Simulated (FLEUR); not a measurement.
# CrSe2: parallel and opposed starts

A self-consistent run ends on one state, which hangs on the start. Several orders of CrSe2 are started in FLEUR and their energies compared.

Calculated with FLEUR MaX-R8.1; PBEsol; all-electron FLAPW, Dirac cores, scalar-relativistic bands.

Report form: the programs' logs are mostly left out.

## 1. Starting point

The structure is trigonal, space group P-3m1 (No. 164). Conventional cell: a = 3.528 Å, b = 3.528 Å, c = 5.773 Å, α = 90.00°, β = 90.00°, γ = 120.00°. Nearest to Cr lie 6 Se at 2.49 Å. Se has 3 Cr at 2.49 Å nearest. Farther neighbours and most contacts between anions are not listed.

The cell comes from a database of computed structures and need not be the stable phase.

## 2. Order 1, typed as ferro +

The parallel start comes first: it shows whether parallel moments hold.

inpgen writes inp.xml from crystal.txt; cutoffs, mixing, functional, smearing and local orbitals are then set in the file. The k list default-1 (kpts.xml, not shown) is a Γ-centred 8×8×4 mesh; where the ranks do not divide the number of points, some are split in two of half the weight.

Input file inp.xml:

```
<?xml version="1.0" encoding="UTF-8" standalone="no"?>
<fleurInput fleurInputVersion="0.39">
   <comment>
      CrSe2
   </comment>
   <calculationSetup>
      <cutoffs Kmax="3.6" Gmax="10.8" GmaxXC="10.8" numbands="0"/>
      <scfLoop itmax="130" minDistance="0.00002" maxIterBroyd="15" imix="Anderson" alpha="0.05" precondParam="0.0" spinf="2.0" sdNocoIR="T"/>
      <coreElectrons ctail="T" frcor="F" kcrel="0" coretail_lmax="0"/>
      <xcFunctional name="PBEs" relativisticCorrections="F"/>
      <magnetism jspins="2"/>
      <soc l_soc="F" theta="0.0" phi="0.0" spav="F"/>
      <expertModes spex="0" secvar="F"/>
      <geometryOptimization l_f="F" forcealpha="1.0" forcemix="BFGS" epsdisp="0.00001" epsforce="0.00001"/>
      <ldaU l_linMix="F" mixParam="0.05" spinf="1.0"/>
   </calculationSetup>
   <cell>
      <bzIntegration valenceElectrons="46.0" mode="hist" fermiSmearingEnergy="0.00110248">
         <kPointListSelection listName="default-1"/>
         <xi:include xmlns:xi="http://www.w3.org/2001/XInclude" href="kpts.xml"> </xi:include>
      </bzIntegration>
      <xi:include xmlns:xi="http://www.w3.org/2001/XInclude" href="sym.xml"> </xi:include>
      <bulkLattice scale="1.0">
         <bravaisMatrix>
            <row-1>    6.6670781183330181     0.0000000000188973     0.0000000000000000</row-1>
            <row-2>   -3.3335390591665091     5.7738590194852479     0.0000000000000000</row-2>
            <row-3>    0.0000000000000000     0.0000000000000000    10.9094396806507401</row-3>
         </bravaisMatrix>
      </bulkLattice>
   </cell>
   <atomSpecies>
      <species name="Chromium (3.000" element="Cr" atomicNumber="24">
         <mtSphere radius="2.29" gridPoints="757" logIncrement="0.016"/>
         <atomicCutoffs lmax="8" lnonsphr="6"/>
         <electronConfig flipSpins="F">
            <coreConfig>(1s1/2) (2s1/2) (2p1/2) (2p3/2)</coreConfig>
            <valenceConfig>(3s1/2) (3p1/2) (3p3/2) (4s1/2) (3d3/2) (3d5/2)</valenceConfig>
            <stateOccupation state="(4s1/2)" spinUp="0.5" spinDown="0.5"/>
            <stateOccupation state="(3d3/2)" spinUp="1.0" spinDown="1.0"/>
            <stateOccupation state="(3d5/2)" spinUp="3.0" spinDown="0.0"/>
         </electronConfig>
         <energyParameters s="4" p="4" d="3" f="4"/>
         <lo type="SCLO" l="0" n="3" eDeriv="0"/>
         <lo type="SCLO" l="1" n="3" eDeriv="0"/>
      </species>
      <species name="Selenium (Se)" element="Se" atomicNumber="34">
         <mtSphere radius="2.29" gridPoints="757" logIncrement="0.016"/>
         <atomicCutoffs lmax="8" lnonsphr="6"/>
         <electronConfig flipSpins="F">
            <coreConfig>(1s1/2) (2s1/2) (2p1/2) (2p3/2) (3s1/2) (3p1/2) (3p3/2)</coreConfig>
            <valenceConfig>(4s1/2) (3d3/2) (3d5/2) (4p1/2) (4p3/2)</valenceConfig>
            <stateOccupation state="(4p1/2)" spinUp="0.666667" spinDown="0.666667"/>
            <stateOccupation state="(4p3/2)" spinUp="1.333333" spinDown="1.333333"/>
         </electronConfig>
         <energyParameters s="4" p="4" d="3" f="4"/>
      </species>
   </atomSpecies>
   <atomGroups>
      <atomGroup species="Chromium (3.000">
         <relPos label="                   1">.0000000000 .0000000000 .0000000000</relPos>
         <force calculate="T" relaxXYZ="TTT"/>
      </atomGroup>
      <atomGroup species="Selenium (Se)">
         <relPos label="                   2">-1.000/3.000 1.000/3.000 -.2471489900</relPos>
         <relPos label="                   3">1.000/3.000 -1.000/3.000 .2471489900</relPos>
         <force calculate="T" relaxXYZ="TTT"/>
      </atomGroup>
   </atomGroups>
   <output dos="F" band="F" slice="F">
      <bandDOS minEnergy="-.5*Htr" maxEnergy="0.5*Htr" sigma="0.015" storeEVData="T"/>
      <plotting iplot="0" polar="F">
         <plot TwoD="T" vec1="  1.0  0.0  0.0" vec2="  0.0  1.0  0.0" vec3="  0.0  0.0  1.0" zero="  0.0  0.0  0.0" file="plot"/>
      </plotting>
      <moessbauerParams electricFieldGradient="F" isomerShift="F" coreHyperfine="F" valenceHyperfine="F"/>
   </output>
</fleurInput>
```

Input file crystal.txt:

```
CrSe2
&input film=F cartesian=F /
3.52806580358  0.00000000001  0.00000000000
-1.76403290179  3.05539461212  0.00000000000
0.00000000000  0.00000000000  5.77302686280
1.8897261246
1.0 1.0 1.0

3
24 0.00000000000  0.00000000000  0.00000000000 : 3.000
34 0.66666666667  0.33333333333  0.75285101000
34 0.33333333333  0.66666666667  0.24714899000

&kpt div1=8 div2=8 div3=4 gamma=T /
```

On the command line:

```bash
> OMP_NUM_THREADS=1 inpgen -f crystal.txt > inpgen.log  # inp.xml is then edited as shown
> OMP_NUM_THREADS=1 mpirun -n 4 fleur_MPI > fleur.log
```

Run time: 20 s. Hardware: 4 MPI ranks of Intel Xeon 6975P-C (Granite Rapids), shared host; peak memory 0.27 GiB.

Spin moment in the muffin-tin sphere by atom:

| atom | spin moment in the muffin-tin sphere (μB) |
| --- | --- |
| Cr1 | 2.53 |
| Se2 | -0.21 |
| Se3 | -0.21 |

This step gave:

```yaml
free_energy: -160738.2627 eV
program_s_band_gap_on_this_mesh_in_a_metal_only_a_level_spacing: 0.02519 eV
magnetization: 2.182 μB
final_state: ferromagnetic, with opposed induced moments
```

After 23 cycles the largest moment stands at 2.53 μB.

## 3. Run 2 (antiferro q=(0,1/2,1/2) +-)

An opposed order shows whether neighbours prefer unlike signs.

This order needs a doubled cell of 6 atoms. Its mesh is not equivalent to the first one. The k list default-1 (kpts.xml, not shown) is a Γ-centred 8×4×4 mesh.

inp.xml, as its differences from that of step 2:

```diff
@@ -17,3 +17,3 @@
    <cell>
-      <bzIntegration valenceElectrons="46.0" mode="hist" fermiSmearingEnergy="0.00110248">
+      <bzIntegration valenceElectrons="92.0" mode="hist" fermiSmearingEnergy="0.00110248">
          <kPointListSelection listName="default-1"/>
@@ -24,5 +24,5 @@
          <bravaisMatrix>
-            <row-1>    6.6670781183330181     0.0000000000188973     0.0000000000000000</row-1>
-            <row-2>   -3.3335390591665091     5.7738590194852479     0.0000000000000000</row-2>
-            <row-3>    0.0000000000000000     0.0000000000000000    10.9094396806507401</row-3>
+            <row-1>    6.6670781183708128     0.0000000000000000     0.0000000000000000</row-1>
+            <row-2>   -6.6670781183708128    11.5477180388949066     0.0000000000000000</row-2>
+            <row-3>   -3.3335390591854064     5.7738590194474533    10.9094396806507401</row-3>
          </bravaisMatrix>
@@ -40,2 +40,16 @@
             <stateOccupation state="(3d5/2)" spinUp="3.0" spinDown="0.0"/>
+         </electronConfig>
+         <energyParameters s="4" p="4" d="3" f="4"/>
+         <lo type="SCLO" l="0" n="3" eDeriv="0"/>
+         <lo type="SCLO" l="1" n="3" eDeriv="0"/>
+      </species>
+      <species name="Chromium (-3.000" element="Cr" atomicNumber="24">
+         <mtSphere radius="2.29" gridPoints="757" logIncrement="0.016"/>
+         <atomicCutoffs lmax="8" lnonsphr="6"/>
+         <electronConfig flipSpins="F">
+            <coreConfig>(1s1/2) (2s1/2) (2p1/2) (2p3/2)</coreConfig>
+            <valenceConfig>(3s1/2) (3p1/2) (3p3/2) (4s1/2) (3d3/2) (3d5/2)</valenceConfig>
+            <stateOccupation state="(4s1/2)" spinUp="0.5" spinDown="0.5"/>
+            <stateOccupation state="(3d3/2)" spinUp="1.0" spinDown="1.0"/>
+            <stateOccupation state="(3d5/2)" spinUp="0.0" spinDown="3.0"/>
          </electronConfig>
@@ -62,5 +76,14 @@
       </atomGroup>
+      <atomGroup species="Chromium (-3.000">
+         <relPos label="                   2">.0000000000 1.000/2.000 .0000000000</relPos>
+         <force calculate="T" relaxXYZ="TTT"/>
+      </atomGroup>
       <atomGroup species="Selenium (Se)">
-         <relPos label="                   2">-1.000/3.000 1.000/3.000 -.2471489900</relPos>
-         <relPos label="                   3">1.000/3.000 -1.000/3.000 .2471489900</relPos>
+         <relPos label="                   3">-1.000/3.000 -.2097588400 -.2471489900</relPos>
+         <relPos label="                   5">1.000/3.000 .2097588400 .2471489900</relPos>
+         <force calculate="T" relaxXYZ="TTT"/>
+      </atomGroup>
+      <atomGroup species="Selenium (Se)">
+         <relPos label="                   4">-1.000/3.000 .2902411600 -.2471489900</relPos>
+         <relPos label="                   6">1.000/3.000 -.2902411600 .2471489900</relPos>
          <force calculate="T" relaxXYZ="TTT"/>
```

Input file crystal.txt:

```
CrSe2
&input film=F cartesian=F /
3.52806580360  0.00000000000  0.00000000000
-3.52806580360  6.11078922420  0.00000000000
-1.76403290180  3.05539461210  5.77302686280
1.8897261246
1.0 1.0 1.0

6
24 0.00000000000  0.00000000000  0.00000000000 : 3.000
24 0.00000000000  0.50000000000  0.00000000000 : -3.000
34 0.66666666500  0.79024116000  0.75285101000
34 0.66666666500  0.29024116000  0.75285101000
34 0.33333333500  0.20975884000  0.24714899000
34 0.33333333500  0.70975884000  0.24714899000

&kpt div1=8 div2=4 div3=4 gamma=T /
```

Run time: 2.7 min. Hardware: 4 MPI ranks; peak memory 0.66 GiB; 11 min of CPU time.

Spin moment in the muffin-tin sphere by atom:

| atom | spin moment in the muffin-tin sphere (μB) |
| --- | --- |
| Cr1 | 2.44 |
| Cr2 | -2.44 |
| Se3 | 0.03 |
| Se4 | -0.03 |
| Se5 | 0.03 |
| Se6 | -0.03 |

Read from the output:

```
free energy                                                       : -321476.3349 eV
program's band gap on this mesh (in a metal only a level spacing) : 0.01432 eV
magnetization                                                     : 0 μB
final state                                                       : antiferromagnetic
```

It lies 95.3 meV a seeded atom over the first start, and its largest moment is 2.44 μB against 2.53 μB.

## 4. Run 3 (antiferro q=(0,0,1/2) +-)

Reversing part of the moments tests the sign of the couplings between them.

This order needs a doubled cell of 6 atoms. The mesh is halved along the doubled vector, so that both cells sample the same points. The k list default-1 (kpts.xml, not shown) is a Γ-centred 8×8×2 mesh.

inp.xml, as its differences from that of step 3:

```diff
@@ -24,5 +24,5 @@
          <bravaisMatrix>
-            <row-1>    6.6670781183708128     0.0000000000000000     0.0000000000000000</row-1>
-            <row-2>   -6.6670781183708128    11.5477180388949066     0.0000000000000000</row-2>
-            <row-3>   -3.3335390591854064     5.7738590194474533    10.9094396806507401</row-3>
+            <row-1>    6.6670781183330181     0.0000000000188973     0.0000000000000000</row-1>
+            <row-2>   -3.3335390591665091     5.7738590194852479     0.0000000000000000</row-2>
+            <row-3>    0.0000000000000000     0.0000000000000000    21.8188793613014802</row-3>
          </bravaisMatrix>
@@ -77,3 +77,3 @@
       <atomGroup species="Chromium (-3.000">
-         <relPos label="                   2">.0000000000 1.000/2.000 .0000000000</relPos>
+         <relPos label="                   2">.0000000000 .0000000000 1.000/2.000</relPos>
          <force calculate="T" relaxXYZ="TTT"/>
@@ -81,4 +81,4 @@
       <atomGroup species="Selenium (Se)">
-         <relPos label="                   3">-1.000/3.000 -.2097588400 -.2471489900</relPos>
-         <relPos label="                   5">1.000/3.000 .2097588400 .2471489900</relPos>
+         <relPos label="                   3">-1.000/3.000 1.000/3.000 .3764255050</relPos>
+         <relPos label="                   6">1.000/3.000 -1.000/3.000 -.3764255050</relPos>
          <force calculate="T" relaxXYZ="TTT"/>
@@ -86,4 +86,4 @@
       <atomGroup species="Selenium (Se)">
-         <relPos label="                   4">-1.000/3.000 .2902411600 -.2471489900</relPos>
-         <relPos label="                   6">1.000/3.000 -.2902411600 .2471489900</relPos>
+         <relPos label="                   4">-1.000/3.000 1.000/3.000 -.1235744950</relPos>
+         <relPos label="                   5">1.000/3.000 -1.000/3.000 .1235744950</relPos>
          <force calculate="T" relaxXYZ="TTT"/>
```

Input file crystal.txt:

```
CrSe2
&input film=F cartesian=F /
3.52806580358  0.00000000001  0.00000000000
-1.76403290179  3.05539461212  0.00000000000
0.00000000000  0.00000000000  11.54605372560
1.8897261246
1.0 1.0 1.0

6
24 0.00000000000  0.00000000000  0.00000000000 : 3.000
24 0.00000000000  0.00000000000  0.50000000000 : -3.000
34 0.66666666667  0.33333333333  0.37642550500
34 0.66666666667  0.33333333333  0.87642550500
34 0.33333333333  0.66666666667  0.12357449500
34 0.33333333333  0.66666666667  0.62357449500

&kpt div1=8 div2=8 div3=2 gamma=T /
```

Run time: 56 s. Hardware: 4 MPI ranks; peak memory 0.38 GiB.

Spin moment in the muffin-tin sphere by atom:

| atom | spin moment in the muffin-tin sphere (μB) |
| --- | --- |
| Cr1 | 2.55 |
| Cr2 | -2.55 |
| Se3 | 0.18 |
| Se4 | -0.18 |
| Se5 | -0.18 |
| Se6 | 0.18 |

Read from the output:

| Quantity | Value |
| --- | --- |
| free energy | -321476.4882 eV |
| program's band gap on this mesh (in a metal only a level spacing) | 2.03e-7 eV |
| magnetization | 0 μB |
| final state | antiferromagnetic |

It lies 18.7 meV a seeded atom over the first start, and its largest moment is 2.55 μB against 2.53 μB.

## 5. Run 4 (no spin polarisation)

Without spin polarisation no moment can form, so the difference from the other runs is what forming moments gains.

The k list default-1 (kpts.xml, not shown) is a Γ-centred 8×8×4 mesh.

Input file inp.xml:

```
<?xml version="1.0" encoding="UTF-8" standalone="no"?>
<fleurInput fleurInputVersion="0.39">
   <comment>
      CrSe2
   </comment>
   <calculationSetup>
      <cutoffs Kmax="3.6" Gmax="10.8" GmaxXC="10.8" numbands="0"/>
      <scfLoop itmax="130" minDistance="0.00002" maxIterBroyd="15" imix="Anderson" alpha="0.05" precondParam="0.0" spinf="2.0" sdNocoIR="T"/>
      <coreElectrons ctail="T" frcor="F" kcrel="0" coretail_lmax="0"/>
      <xcFunctional name="PBEs" relativisticCorrections="F"/>
      <magnetism jspins="1"/>
      <soc l_soc="F" theta="0.0" phi="0.0" spav="F"/>
      <expertModes spex="0" secvar="F"/>
      <geometryOptimization l_f="F" forcealpha="1.0" forcemix="BFGS" epsdisp="0.00001" epsforce="0.00001"/>
      <ldaU l_linMix="F" mixParam="0.05" spinf="1.0"/>
   </calculationSetup>
   <cell>
      <bzIntegration valenceElectrons="46.0" mode="hist" fermiSmearingEnergy="0.00110248">
         <kPointListSelection listName="default-1"/>
         <xi:include xmlns:xi="http://www.w3.org/2001/XInclude" href="kpts.xml"> </xi:include>
      </bzIntegration>
      <xi:include xmlns:xi="http://www.w3.org/2001/XInclude" href="sym.xml"> </xi:include>
      <bulkLattice scale="1.0">
         <bravaisMatrix>
            <row-1>    6.6670781183330181     0.0000000000188973     0.0000000000000000</row-1>
            <row-2>   -3.3335390591665091     5.7738590194852479     0.0000000000000000</row-2>
            <row-3>    0.0000000000000000     0.0000000000000000    10.9094396806507401</row-3>
         </bravaisMatrix>
      </bulkLattice>
   </cell>
   <atomSpecies>
      <species name="Chromium (Cr)" element="Cr" atomicNumber="24">
         <mtSphere radius="2.29" gridPoints="757" logIncrement="0.016"/>
         <atomicCutoffs lmax="8" lnonsphr="6"/>
         <electronConfig flipSpins="F">
            <coreConfig>(1s1/2) (2s1/2) (2p1/2) (2p3/2)</coreConfig>
            <valenceConfig>(3s1/2) (3p1/2) (3p3/2) (4s1/2) (3d3/2) (3d5/2)</valenceConfig>
            <stateOccupation state="(4s1/2)" spinUp="0.500000" spinDown="0.500000"/>
            <stateOccupation state="(3d3/2)" spinUp="1.000000" spinDown="1.000000"/>
            <stateOccupation state="(3d5/2)" spinUp="1.500000" spinDown="1.500000"/>
         </electronConfig>
         <energyParameters s="4" p="4" d="3" f="4"/>
         <lo type="SCLO" l="0" n="3" eDeriv="0"/>
         <lo type="SCLO" l="1" n="3" eDeriv="0"/>
      </species>
      <species name="Selenium (Se)" element="Se" atomicNumber="34">
         <mtSphere radius="2.29" gridPoints="757" logIncrement="0.016"/>
         <atomicCutoffs lmax="8" lnonsphr="6"/>
         <electronConfig flipSpins="F">
            <coreConfig>(1s1/2) (2s1/2) (2p1/2) (2p3/2) (3s1/2) (3p1/2) (3p3/2)</coreConfig>
            <valenceConfig>(4s1/2) (3d3/2) (3d5/2) (4p1/2) (4p3/2)</valenceConfig>
            <stateOccupation state="(4p1/2)" spinUp="0.666667" spinDown="0.666667"/>
            <stateOccupation state="(4p3/2)" spinUp="1.333333" spinDown="1.333333"/>
         </electronConfig>
         <energyParameters s="4" p="4" d="3" f="4"/>
      </species>
   </atomSpecies>
   <atomGroups>
      <atomGroup species="Chromium (Cr)">
         <relPos label="                   1">.0000000000 .0000000000 .0000000000</relPos>
         <force calculate="T" relaxXYZ="TTT"/>
      </atomGroup>
      <atomGroup species="Selenium (Se)">
         <relPos label="                   2">-1.000/3.000 1.000/3.000 -.2471489900</relPos>
         <relPos label="                   3">1.000/3.000 -1.000/3.000 .2471489900</relPos>
         <force calculate="T" relaxXYZ="TTT"/>
      </atomGroup>
   </atomGroups>
   <output dos="F" band="F" slice="F">
      <bandDOS minEnergy="-.5*Htr" maxEnergy="0.5*Htr" sigma="0.015" storeEVData="T"/>
      <plotting iplot="0" polar="F">
         <plot TwoD="T" vec1="  1.0  0.0  0.0" vec2="  0.0  1.0  0.0" vec3="  0.0  0.0  1.0" zero="  0.0  0.0  0.0" file="plot"/>
      </plotting>
      <moessbauerParams electricFieldGradient="F" isomerShift="F" coreHyperfine="F" valenceHyperfine="F"/>
   </output>
</fleurInput>
```

Input file crystal.txt:

```
CrSe2
&input film=F cartesian=F /
3.52806580358  0.00000000001  0.00000000000
-1.76403290179  3.05539461212  0.00000000000
0.00000000000  0.00000000000  5.77302686280
1.8897261246
1.0 1.0 1.0

3
24 0.00000000000  0.00000000000  0.00000000000
34 0.66666666667  0.33333333333  0.75285101000
34 0.33333333333  0.66666666667  0.24714899000

&kpt div1=8 div2=8 div3=4 gamma=T /
```

It took 13 s on 4 MPI ranks; peak memory 0.25 GiB; 50 s of CPU time.

Read from the output:

* free energy: -160737.4908 eV
* program's band gap on this mesh (in a metal only a level spacing): 0.05525 eV
* final state: non-magnetic (no spin polarisation)

It lies 772 meV a seeded atom over the first start.

## 6. Energies of the orders

Free energies are divided by the number of seeded atoms, so that cells of unlike size compare. Wavevectors q in the names are fractions of the primitive cell's reciprocal vectors.

Orders:

| start | final state | typed order kept | energy over the lowest (meV a seeded atom) | largest sphere moment (μB) | net moment (μB a primitive cell) | mesh matched | CPU time (s) |
| --- | --- | --- | --- | --- | --- | --- | --- |
| ferro + | ferromagnetic, with opposed induced moments | yes | 0 | 2.535 | 2.182 | yes | 77.02 |
| antiferro q=(0,1/2,1/2) +- | antiferromagnetic | yes | 95.28 | 2.443 | 0 | no | 649.6 |
| antiferro q=(0,0,1/2) +- | antiferromagnetic | yes | 18.66 | 2.546 | 0 | yes | 221.3 |
| no spin polarisation | non-magnetic | - | 772 | 0 | 0 | yes | 50.36 |

## 7. Summary of results

```
lowest state found                 : ferromagnetic (typed ferro +)
largest site spin moment           : 2.53 μB
next finished state                : antiferromagnetic, 18.7 meV a seeded atom higher
energy gained by spin polarisation : 772 meV a seeded atom
```

What this shows: The lowest state found is ferromagnetic, reached from the start ferro +, with moments up to 2.53 μB. The next finished state costs 19 meV a seeded atom. Forming the largest moments gains far more than ordering them, so they should outlast the ordering temperature. The k meshes of the cells are not all equivalent, which blurs small differences. This is the lowest of 4 finished starts, no proof of the ground state.

[Logs and program files are shortened in this print: banners, set-up blocks, solver, clock and traceback lines can be left out without a mark of their own.]

[Logs are printed without paths, hosts, clocks, repeated set-up lines and the standing remarks that a program may print on its own settings, such as how far it seeks lower states.]

[Hosts, paths, dates, database ids (printed as entryN), source tags and the programs' standing remarks are cut or masked in the printed files.]

[Where a cell is said to come from a database of computed structures, the database is the Materials Project.]
